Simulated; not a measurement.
## BaS (Fm-3m): phonons and vibrational spectra

Aim: the vibrations of BaS (Fm-3m), their spectra, and whether the structure is stable.

Main program and level: unnamed code; DFT PBE, scalar-relativistic, plane waves, PAW; PAW set soft_1.

## 1. The starting structure

The structure is cubic, space group Fm-3m (No. 225). Conventional cell: a = 6.388 Å, b = 6.388 Å, c = 6.388 Å, α = 90.00°, β = 90.00°, γ = 90.00°. Nearest to Ba lie 6 S at 3.19 Å. Nearest to S lie 6 Ba at 3.19 Å. Farther neighbours and most contacts between anions are not listed.

Structure file:

```cif
data_structure
_symmetry_space_group_name_H-M 'P 1'
_symmetry_Int_Tables_number 1
_cell_length_a 4.5166
_cell_length_b 4.5166
_cell_length_c 4.5166
_cell_angle_alpha 60.000
_cell_angle_beta 60.000
_cell_angle_gamma 60.000
_cell_volume 65.15
loop_
_atom_site_label
_atom_site_type_symbol
_atom_site_fract_x
_atom_site_fract_y
_atom_site_fract_z
_atom_site_occupancy
Ba1 Ba 0.00000 0.00000 0.00000 1
S2 S 0.50000 0.50000 0.50000 1
```

## 2. Bringing the structure to rest

The cell and atoms are relaxed, since residual forces and stress would shift the frequencies.

Input file input.yaml:

```yaml
crystal:
  lattice:
    - [0.0, 3.19375, 3.19375]
    - [3.19375, 0.0, 3.19375]
    - [3.19375, 3.19375, 0.0]
  atoms:
    - { symbol: Ba, position: [0.0, 0.0, 0.0] }
    - { symbol: S, position: [0.5, 0.5, 0.5] }
kpoints:
  mp_grid: { grid: [8, 8, 8] }
hamiltonian:
  xc: pbe
  pseudopotentials: { kind: paw, paw: { folder: soft_1 } }
scf:
  occupations: { method: gaussian, width: 0.02 }
output:
  forces: true
  stress: true
  eigenvalues: true
relax:
  adjacent_minimum: "off"
  f_tol: 0.005
  max_steps: 80
  cell: { stress_tol: 0.05 }
```

The run is started by

```sh
$ dft run input.yaml --threads 4 --pin off --max-ram 7168MiB --backend cpu --events-out ev --progress --plain --runs-dir out
```

Numbers of over 12 decimals in the logs are rounded to 6 here.

Output:

```text
Engine: dft, aarch64-unknown-linux-gnu
Pseudopotentials: kind: paw
Pseudopotential: Ba, paw, valence charge 10, recommended cutoff 420 eV (normal), soft_1/Ba.paw
Pseudopotential: S, paw, valence charge 6, recommended cutoff 420 eV (normal), soft_1/S.paw
Functional definition: PBE
  parameter kappa = 0.804
  parameter beta = 0.066725
  exchange = pbe_x(kappa = kappa, mu = beta*pi^2/3)
  correlation = pbe_c(beta = beta)
Crystal: 2 atoms, lattice volume = 65.153 Å³
Basis set: ecut = 420 eV, 1243 PW (Γ), exchange–correlation on 64×64×64 points (8 copies of the dense FFT grid, shifted against one another)
Bands: 12, of which v1, the nominal top of the filled ones, is band 8 counted from 1 (7 counted from 0)
Symmetry: 48 space group operations
Space group: Fm-3m (ITA 225), of the structure as read, at distance tolerance 4.0e-5 Å
k-points: 29 of 512
Non-local potential: Ba, projectors of the file, l = 0: 3, l = 1: 2, l = 2: 2, l = 3: 2
Non-local potential: S, projectors of the file, l = 0: 2, l = 1: 2, l = 2: 1
PAW form: soft (Blöchl's): semilocal exchange-correlation on the pseudo side does not see the compensation charge
PAW one-centre angular grid: Ba, 194 points (default); XC on 64 Gauss nodes
PAW one-centre angular grid: S, 110 points (default); XC on 64 Gauss nodes
Initial density: superposition of atomic densities (chi_scale 0.1, normalization cell, long waves kept (reshape's long-wave potential 0.00 eV rms))
Initial wavefunctions: pseudopotential atomic-orbital guess
Functional: x = pbe(κ = 0.804, μ = 0.219515), c = pbe(β = 0.066725)
SCF iter   1: F=—  HF=-6856.114187 eV  |F-HF|=—  |Δ(HF+E_count)|=         —  Δρ=2.16e-2  dr2=4.94e-1  ethr=3.10e-3  ⟨swp⟩=10.3  Hψ=3074  notcnv=0
preconditioner: auto → none  [insulator: Δε(μ)=1.834 eV  Ē_g=11.921 eV  σ=0.020 eV  W_gap=1.00  n_scr=14 (ndim 8)  ℏωp=17.2 eV  f_vac=0.000  D(μ)=0.00/eV (n_scr^D=0)  ε∞_Penn≈3.1]
SCF iter   2: F=—  HF=-6856.007229 eV  |F-HF|=—  |Δ(HF+E_count)|=   1.07e-1  Δρ=8.94e-3  dr2=9.09e-2  ethr=3.09e-3  ⟨swp⟩=3.9  Hψ=1021  notcnv=0
SCF iter   3: F=—  HF=-6856.016204 eV  |F-HF|=—  |Δ(HF+E_count)|=   8.98e-3  Δρ=4.84e-3  dr2=1.70e-2  ethr=5.68e-4  ⟨swp⟩=2.2  Hψ=556  notcnv=0
SCF iter   4: F=—  HF=-6856.020231 eV  |F-HF|=—  |Δ(HF+E_count)|=   4.03e-3  Δρ=9.34e-4  dr2=9.34e-4  ethr=1.06e-4  ⟨swp⟩=2.5  Hψ=568  notcnv=0
SCF iter   5: F=—  HF=-6856.020807 eV  |F-HF|=—  |Δ(HF+E_count)|=   5.77e-4  Δρ=1.25e-4  dr2=7.12e-6  ethr=5.84e-6  ⟨swp⟩=2.6  Hψ=615  notcnv=0
SCF iter   6: F=—  HF=-6856.020823 eV  |F-HF|=—  |Δ(HF+E_count)|=   1.58e-5  Δρ=2.00e-5  dr2=5.00e-7  ethr=4.45e-8  ⟨swp⟩=2.1  Hψ=565  notcnv=0
SCF iter   7: F=-6856.020823 eV  HF=-6856.020823 eV  |F-HF|=1.33e-10  |Δ(HF+E_count)|=   1.78e-7  Δρ=1.50e-6  dr2=1.29e-9  ethr=6.25e-10  ⟨swp⟩=7.0  Hψ=2006  notcnv=0
SCF 1 converged in 7 iterations: F = -6856.020823 eV  dr2 = 1.29e-9
  greatest PAW one-centre occupation: 0.956 electrons in one spin orbital (limit 2), on the Ba atom at site 0 (counted from 0), in its partial waves of l = 0
relax step   1: F+E_penalty+E_count = -6856.02082299 eV  Δ(F+E_penalty+E_count) = +0.000e0 eV  max|allowed force component| = 5.226e-30 eV/Å  Δτ_max = 0.0000 Å  P = +0.836 GPa  Ω = 65.153 Å³  (7 SCF iters, dr2 threshold 1.00e-7 eV, accepted)
Crystal: 2 atoms, lattice volume = 66.776 Å³
Basis set: ecut = 420 eV, 1291 PW (Γ), exchange–correlation on 64×64×64 points (8 copies of the dense FFT grid, shifted against one another)
Initial density: handed on by an earlier stage of this run
Initial wavefunctions: those handed on with the density
iter 1 solved again at ethr=1.70e-6 eV; its pass at ethr=3.10e-3 eV (dr2=2.72e-4 eV) is discarded
SCF iter   1: F=—  HF=-6856.023519 eV  |F-HF|=—  |Δ(HF+E_count)|=         —  Δρ=4.44e-4  dr2=2.58e-4  ethr=1.70e-6  ⟨swp⟩=2.0  Hψ=3361  notcnv=0
preconditioner: auto → none  [insulator: Δε(μ)=2.257 eV  Ē_g=11.905 eV  σ=0.020 eV  W_gap=1.00  n_scr=14 (ndim 8)  ℏωp=17.0 eV  f_vac=0.000  D(μ)=0.00/eV (n_scr^D=0)  ε∞_Penn≈3.0]
SCF iter   2: F=—  HF=-6856.023586 eV  |F-HF|=—  |Δ(HF+E_count)|=   6.68e-5  Δρ=2.80e-4  dr2=7.30e-5  ethr=1.61e-6  ⟨swp⟩=3.0  Hψ=568  notcnv=0
SCF iter   3: F=—  HF=-6856.023624 eV  |F-HF|=—  |Δ(HF+E_count)|=   3.76e-5  Δρ=1.26e-4  dr2=1.32e-5  ethr=4.57e-7  ⟨swp⟩=2.0  Hψ=443  notcnv=0
SCF iter   4: F=—  HF=-6856.023639 eV  |F-HF|=—  |Δ(HF+E_count)|=   1.55e-5  Δρ=2.01e-5  dr2=3.44e-7  ethr=8.25e-8  ⟨swp⟩=2.6  Hψ=552  notcnv=0
SCF iter   5: F=-6856.023640 eV  HF=-6856.023640 eV  |F-HF|=1.10e-8  |Δ(HF+E_count)|=   5.86e-7  Δρ=3.46e-6  dr2=7.99e-9  ethr=1.25e-9  ⟨swp⟩=6.9  Hψ=1980  notcnv=0
SCF 2 converged in 5 iterations: F = -6856.023640 eV  dr2 = 7.99e-9
  greatest PAW one-centre occupation: 0.955 electrons in one spin orbital (limit 2), on the Ba atom at site 0 (counted from 0), in its partial waves of l = 0
relax step   2: F+E_penalty+E_count = -6856.02363958 eV  Δ(F+E_penalty+E_count) = -2.817e-3 eV  max|allowed force component| = 5.193e-30 eV/Å  Δτ_max = 0.0000 Å  P = -0.222 GPa  Ω = 66.776 Å³  energy of the carried Pulay correction = -1.757e-4 eV  (5 SCF iters, dr2 threshold 2.00e-7 eV, accepted)
Crystal: 2 atoms, lattice volume = 66.429 Å³
iter 1 solved again at ethr=1.11e-7 eV; its pass at ethr=3.10e-3 eV (dr2=1.78e-5 eV) is discarded
SCF iter   1: F=—  HF=-6856.023923 eV  |F-HF|=—  |Δ(HF+E_count)|=         —  Δρ=9.54e-5  dr2=1.20e-5  ethr=1.11e-7  ⟨swp⟩=2.2  Hψ=3110  notcnv=0
preconditioner: auto → none  [insulator: Δε(μ)=2.230 eV  Ē_g=11.910 eV  σ=0.020 eV  W_gap=1.00  n_scr=14 (ndim 8)  ℏωp=17.0 eV  f_vac=0.000  D(μ)=0.00/eV (n_scr^D=0)  ε∞_Penn≈3.0]
SCF iter   2: F=—  HF=-6856.023925 eV  |F-HF|=—  |Δ(HF+E_count)|=   1.52e-6  Δρ=6.03e-5  dr2=3.31e-6  ethr=7.48e-8  ⟨swp⟩=3.0  Hψ=574  notcnv=0
SCF iter   3: F=—  HF=-6856.023926 eV  |F-HF|=—  |Δ(HF+E_count)|=   1.38e-6  Δρ=2.68e-5  dr2=5.80e-7  ethr=2.07e-8  ⟨swp⟩=2.0  Hψ=438  notcnv=0
SCF iter   4: F=-6856.023927 eV  HF=-6856.023927 eV  |F-HF|=2.01e-8  |Δ(HF+E_count)|=   6.46e-7  Δρ=4.28e-6  dr2=1.49e-8  ethr=7.73e-10  ⟨swp⟩=3.7  Hψ=1787  notcnv=0
SCF 3 converged in 4 iterations: F = -6856.023927 eV  dr2 = 1.49e-8
relax step   3: F+E_penalty+E_count = -6856.02392707 eV  Δ(F+E_penalty+E_count) = -2.875e-4 eV  max|allowed force component| = 1.290e-30 eV/Å  Δτ_max = 0.0000 Å  P = -0.007 GPa  Ω = 66.429 Å³  energy of the carried Pulay correction = -1.385e-4 eV  (4 SCF iters, dr2 threshold 1.24e-7 eV, accepted)
Initial wavefunctions: pseudopotential atomic-orbital guess (no wavefunctions were taken with the density)
iter 1 solved again at ethr=1.13e-6 eV; its pass at ethr=3.10e-3 eV (dr2=1.81e-4 eV) is discarded
SCF iter   1: F=—  HF=-6856.024062 eV  |F-HF|=—  |Δ(HF+E_count)|=         —  Δρ=1.29e-5  dr2=2.16e-8  ethr=1.13e-6  ⟨swp⟩=3.4  Hψ=4052  notcnv=0
eigensolver tolerance schedule: the retry pair's looser diagonalisation over-reported the residual by 8351.37 of it (diagonalisation noise at an unbounded share of the residual, at the tolerance the schedule requests for it); recorded, not acted on — ethr = c·dr2/N_el stays at c = 1.0e-1
preconditioner: auto → none  [insulator: Δε(μ)=2.234 eV  Ē_g=11.911 eV  σ=0.020 eV  W_gap=1.00  n_scr=14 (ndim 8)  ℏωp=17.0 eV  f_vac=0.000  D(μ)=0.00/eV (n_scr^D=0)  ε∞_Penn≈3.0]
SCF iter   2: F=—  HF=-6856.024064 eV  |F-HF|=—  |Δ(HF+E_count)|=   1.92e-6  Δρ=6.85e-6  dr2=6.12e-9  ethr=1.35e-10  ⟨swp⟩=2.8  Hψ=651  notcnv=0
SCF iter   3: F=—  HF=-6856.024064 eV  |F-HF|=—  |Δ(HF+E_count)|=   1.88e-7  Δρ=1.66e-6  dr2=3.85e-9  ethr=3.83e-11  ⟨swp⟩=2.0  Hψ=550  notcnv=0
SCF iter   4: F=—  HF=-6856.024064 eV  |F-HF|=—  |Δ(HF+E_count)|=  7.24e-10  Δρ=4.15e-7  dr2=5.75e-11  ethr=2.41e-11  ⟨swp⟩=2.0  Hψ=441  notcnv=0
SCF iter   5: F=-6856.024064 eV  HF=-6856.024064 eV  |F-HF|=7.28e-12  |Δ(HF+E_count)|=  4.08e-10  Δρ=7.52e-8  dr2=3.24e-12  ethr=1.00e-12  ⟨swp⟩=6.4  Hψ=1642  notcnv=0
SCF 4 converged in 5 iterations: F = -6856.024064 eV  dr2 = 3.24e-12
relax step   4: F+E_penalty+E_count = -6856.02406369 eV  Δ(F+E_penalty+E_count) = -1.366e-4 eV  max|allowed force component| = 3.903e-30 eV/Å  Δτ_max = 0.0000 Å  P = -0.008 GPa  Ω = 66.429 Å³  stress off target by 8.42e-3 GPa  SCF on the basis re-selected at this cell (its energy is not comparable with the rows above)  (5 SCF iters)
basis re-selected at this cell: Δ(F+E_penalty+E_count) = -1.366e-4 eV, ΔP = -0.001 GPa vs the last step (what re-selecting the basis moved, of the pressure what is left beyond the Pulay correction that the steps carried, after the strain that the cell walked since its last selection, with what the two solves' SCF thresholds leave and, on support functions, any second-order correction that the steps lacked; it is no m [...]
SCF converged after 5 iterations
Free energy (F): -6856.024064 eV
Harris-Foulkes:  -6856.024064 eV  (|F-HF|=7.28e-12)
Internal energy: -6856.024064 eV  (E = F + TS)
E sigma→0 (E₀):  -6856.024064 eV
Fermi energy:    6.739525 eV
--- Per-component energies (eV) ---
  E_band       = -53.984351
  E_kinetic    = 265.217419
  E_local      = -441.103332  (includes V_loc(G=0)·N_el)
  E_nonlocal   = 127.408902
  E_hartree    = 128.918399
  E_xc         = -287.888354
  E_vxc        = -211.779493  (∫ρ·V_xc dr)
  E_paw        = -5803.818475  (= ΣΔE_a)
  E_vpaw       = -51.564665  (= ΣTr[D̂ρ^β])
  E_aug_tail   = -0.000002  (compensation charges beyond the density's cutoff)
  E_ewald      = -844.758622
  E_smearing   = -0.000000  (= −TS)
  E_closure    = -0.000000  (closes the sum)
  Σ components = -6856.024064   (vs F -6856.024064, Δ=0.00e0)
--- Forces (eV/Å), atoms counted from 1 ---
  atom   1  Ba    -0.00000000     0.00000000     0.00000000
  atom   2  S      0.00000000    -0.00000000     0.00000000
  max |Σ_I F_I| component: 8.50e-30 eV/Å
--- Stress (GPa, compression-positive) ---
       -0.008420      -0.000000      -0.000000
       -0.000000      -0.008420      -0.000000
       -0.000000      -0.000000      -0.008420
  P = ⅓ Tr σ = -0.0084 GPa (-0.084 kbar)
--- Band table (eV; the first three rows and the last of 29) ---
  k-point 0: bands = [... 4 lower, -4.6408, 5.6227, 5.6227, 5.6227, 9.2138, 9.5818, 9.5818, 9.5818]
  k-point 1: bands = [... 4 lower, -4.3501, 5.2421, 5.4378, 5.4378, 9.5389, 9.7974, 9.7974, 9.8127]
  k-point 2: bands = [... 4 lower, -3.9136, 4.5483, 5.0644, 5.0644, 9.7307, 10.4044, 10.4044, 10.9739]
  k-point 28: bands = [... 4 lower, -4.0481, 4.5925, 5.1868, 5.1868, 9.9017, 9.9017, 11.8895, 12.4569]
--- Relaxed structure (3 steps of the walk, 3 accepted, 1 SCFs on fresh bases) ---
  F+E_penalty+E_count = -6856.02406369 eV   max|allowed force component| = 3.903e-30 eV/Å   (the final SCF, on the basis selected at the relaxed cell)
  cell:  # Å, volume = 66.4287 Å³
    - [0, 3.214464, 3.214464]
    - [3.214464, 0, 3.214464]
    - [3.214464, 3.214464, 0]
  atoms:
    - { symbol: Ba, position: [0, 0, 0] }
    - { symbol: S, position: [0.5, 0.5, 0.5] }
```

It took 1.8 s on 4 threads of Arm Neoverse V2, shared host; peak memory 0.35 GiB; 6 s of CPU time.

The steps of the relaxation:

| step | energy less that of the first step (eV) | largest force component (eV/Å) | pressure (GPa) | volume (Å³) |
| --- | --- | --- | --- | --- |
| 1 | 0.0000 | 0.0000 | 0.84 | 65.15 |
| 2 | -0.0028 | 0.0000 | -0.22 | 66.78 |
| 3 | -0.0031 | 0.0000 | -0.01 | 66.43 |
| 4* | -0.0032 | 0.0000 | -0.01 | 66.43 |

Relaxation steps marked * repeat the geometry before them on a plane-wave basis chosen anew for their cell, so energy and pressure can jump there.

Forces are held to the 48 operations that the run works with; a distortion that breaks them can't arise in this run.

| conventional cell, symmetrised | before | after | change |
| --- | --- | --- | --- |
| a (Å) | 6.388 | 6.429 | +0.6 % |
| b (Å) | 6.388 | 6.429 | +0.6 % |
| c (Å) | 6.388 | 6.429 | +0.6 % |
| volume (Å³/atom) | 32.58 | 33.21 | +2.0 % |

Final coordinates:

```cif
data_structure
_symmetry_space_group_name_H-M 'P 1'
_symmetry_Int_Tables_number 1
_cell_length_a 4.5459
_cell_length_b 4.5459
_cell_length_c 4.5459
_cell_angle_alpha 60.000
_cell_angle_beta 60.000
_cell_angle_gamma 60.000
_cell_volume 66.43
loop_
_atom_site_label
_atom_site_type_symbol
_atom_site_fract_x
_atom_site_fract_y
_atom_site_fract_z
_atom_site_occupancy
Ba1 Ba 0.00000 0.00000 0.00000 1
S2 S 0.50000 0.50000 0.50000 1
```

This step gave:

* pressure: -0.008420 GPa
* gap on the k-mesh: 2.234 eV
* volume per atom: 33.21 Å³
* direct gap on mesh: 2.350 eV

In this step the volume went from 32.58 to 33.21 Å³/atom.

## 3. Tight relaxation

Phonons need a cell at rest on their own settings, so the relaxation is repeated with tight tolerances on forces and stress on the k mesh and occupations of the first response run.

input.yaml, the sections that differ from step 2:

```yaml
crystal:
  lattice:
    - [0.0, 3.214464051, 3.214464051]
    - [3.214464051, 0.0, 3.214464051]
    - [3.214464051, 3.214464051, 0.0]
  atoms:
    - { symbol: Ba, position: [0.0, 0.0, 0.0] }
    - { symbol: S, position: [0.5, 0.5, 0.5] }
scf:
  occupations: { method: fixed }
relax:
  adjacent_minimum: "off"
  f_tol: 0.001
  max_steps: 60
  cell: { stress_tol: 0.01 }
# kpoints, hamiltonian, output: as in step 2
```

Output:

```text
[...]
Crystal: 2 atoms, lattice volume = 66.429 Å³
Basis set: ecut = 420 eV, 1291 PW (Γ), exchange–correlation on 64×64×64 points (8 copies of the dense FFT grid, shifted against one another)
Bands: 12, of which v1, the nominal top of the filled ones, is band 8 counted from 1 (7 counted from 0)
Symmetry: 48 space group operations
[...]
k-points: 29 of 512
[...]
k-point 28: bands = [... 4 lower, -4.0481, 4.5925, 5.1868, 5.1868, 9.9017, 9.9017, 11.8895, 12.4569]
--- Relaxed structure (1 steps of the walk, 1 accepted, 1 SCFs on fresh bases) ---
[...]
cell:  # Å, volume = 66.4287 Å³
    - [0.0, 3.214464051, 3.214464051]
    - [3.214464051, 0.0, 3.214464051]
    - [3.214464051, 3.214464051, 0.0]
  atoms:
    - { symbol: Ba, position: [0.0, 0.0, 0.0] }
    - { symbol: S, position: [0.500000, 0.500000, 0.500000] }
[key lines of the parts left out:]
SCF converged after 5 iterations
Free energy (F): -6856.024064 eV
Fermi energy:    5.622672 eV
P = ⅓ Tr σ = -0.0084 GPa (-0.084 kbar)
```

The job ended after 0.98 s (4 threads; peak memory 0.33 GiB).

Little changed from the start: no atom moved by 0.005 Å and no cell edge by 0.1 %.

Numbers from this step:

- pressure: -0.008421 GPa

The forces vanish by symmetry and the pressure is -0.008 GPa, within the tolerances set. The cell now holds 33.21 Å³/atom.

(Continued in part 2 of 2.)

[Logs are printed without paths, hosts, clocks, repeated set-up lines and the standing remarks that a program may print on its own settings, such as how far it seeks lower states.]

[Hosts, paths, dates, database ids (printed as entryN), source tags and the programs' standing remarks are cut or masked in the printed files.]
